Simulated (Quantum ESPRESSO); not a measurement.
# W (Tungsten): vibrational entropy S against temperature, fitted and tested on a withheld row

System: W (Tungsten), 1 W in the cell, space group Im-3m. Cell as run: a = 2.712, b = 2.712, c = 2.712 Å, angles 109.5, 109.5, 109.5°, 1 atoms. From the study “W (Tungsten): phonons and their coupling to the electrons”.

Method: DFT LDA, scalar-relativistic, plane waves, PseudoDojo norm-conserving pseudopotentials (Quantum ESPRESSO 7.5). Settings shared by all rows: cutoff 70 Ry, 16×16×16 k-mesh, Marzari-Vanderbilt occupations, smearing width 0.02 Ry, 4×4×4 q-mesh, acoustic sum rule “crystal”, DOS mesh 20×20×20. These are harmonic frequencies at zero temperature: anharmonic shifts and linewidths and thermal expansion are left out. Spin-orbit coupling is left out, which can matter for the heavy elements here.

Harmonic thermodynamic functions per atom, summed over the density of states scaled to three modes an atom; melting is ignored.

Computed values, one withheld:

| temperature (K) | vibrational entropy S (J/mol-atom/K) |
| --- | --- |
| 0 | 0.00 |
| 50 | 2.00 |
| 100 | 9.59 |
| 200 | 23.16 |
| 300 | 32.48 |
| 400 | 39.38 |
| 500 | ? |
| 600 | 49.28 |
| 700 | 53.08 |
| 800 | 56.39 |
| 900 | 59.30 |
| 1000 | 61.92 |

Choose a law, fit it, and give the withheld vibrational entropy S (temperature = 500 K).

**Law.** At high temperature the harmonic entropy is S = 3R [ln(T/θ₀) + 1] + b/T², with kθ₀ the geometric mean of ħω, so S − 3R ln T is a straight line in 1/T² (3R = 24.943 J/(mol K), T in K). Only rows from 300 K up are used. In symbols, S − 3R ln T = c0 + c1 (10⁴/T²), with vibrational entropy S in J/mol-atom/K.

**Fit.** Least squares on 7 rows: the means are 0.0371096 for 10⁴/T² and -110.224 for S − 3R ln T; the sums about the means are Sxx = 0.00829651 and Sxy = 0.0488896. So c1 = Sxy/Sxx = 5.8928 and c0 = -110.224 − c1 × 0.0371096 = -110.443.

```csv
temperature (K),10⁴/T²,S − 3R ln T,computed,fit,computed − fit
300,0.11111,-109.7917,32.48,32.483,-0.003
400,0.0625,-110.0675,39.38,39.373,0.007
600,0.027778,-110.2812,49.28,49.282,-0.002
700,0.020408,-110.3262,53.08,53.083,-0.003
800,0.015625,-110.3469,56.39,56.386,0.004
900,0.012346,-110.3749,59.30,59.305,-0.005
1000,0.01,-110.3829,61.92,61.919,0.001
```

The intercept is 3R (1 − ln θ₀), so θ₀ = exp(1 − c0/3R) = 228 K, or 158 cm⁻¹.

**Prediction.** At temperature = 500 K, 10⁴/T² = 0.04, the fit gives S − 3R ln T = -110.2073, so the law predicts 44.806 J/mol-atom/K. The computed value is 44.81 J/mol-atom/K, within one unit of its last digit of the prediction. The row lies between fitted rows, so this is an interpolation.

Wall times in the study that this comes from, which may hold more runs than are used here (LDA, W, 1 atom, k-mesh 16×16×16, cutoff 70 Ry, q-mesh 4×4×4), on shared hosts:

| program | run | hardware | wall time |
| --- | --- | --- | --- |
| Quantum ESPRESSO's ph.x | phonons by linear response | 4 MPI ranks of Arm Neoverse V1 | 47 min |
| Quantum ESPRESSO's matdyn.x | phonon density of states, Eliashberg function | 1 thread of Arm Neoverse V1 | 40 s |

Each time is that of one step. Some steps read the files of earlier runs, which need not all be listed here.

[Host names and launcher messages were left out of these logs when they were recorded.]

[Logs are printed without paths, hosts, clocks, repeated set-up lines and the standing remarks that a program may print on its own settings, such as how far it seeks lower states.]

[Hosts, paths, dates, database ids (printed as entryN), source tags and the programs' standing remarks are cut or masked in the printed files.]
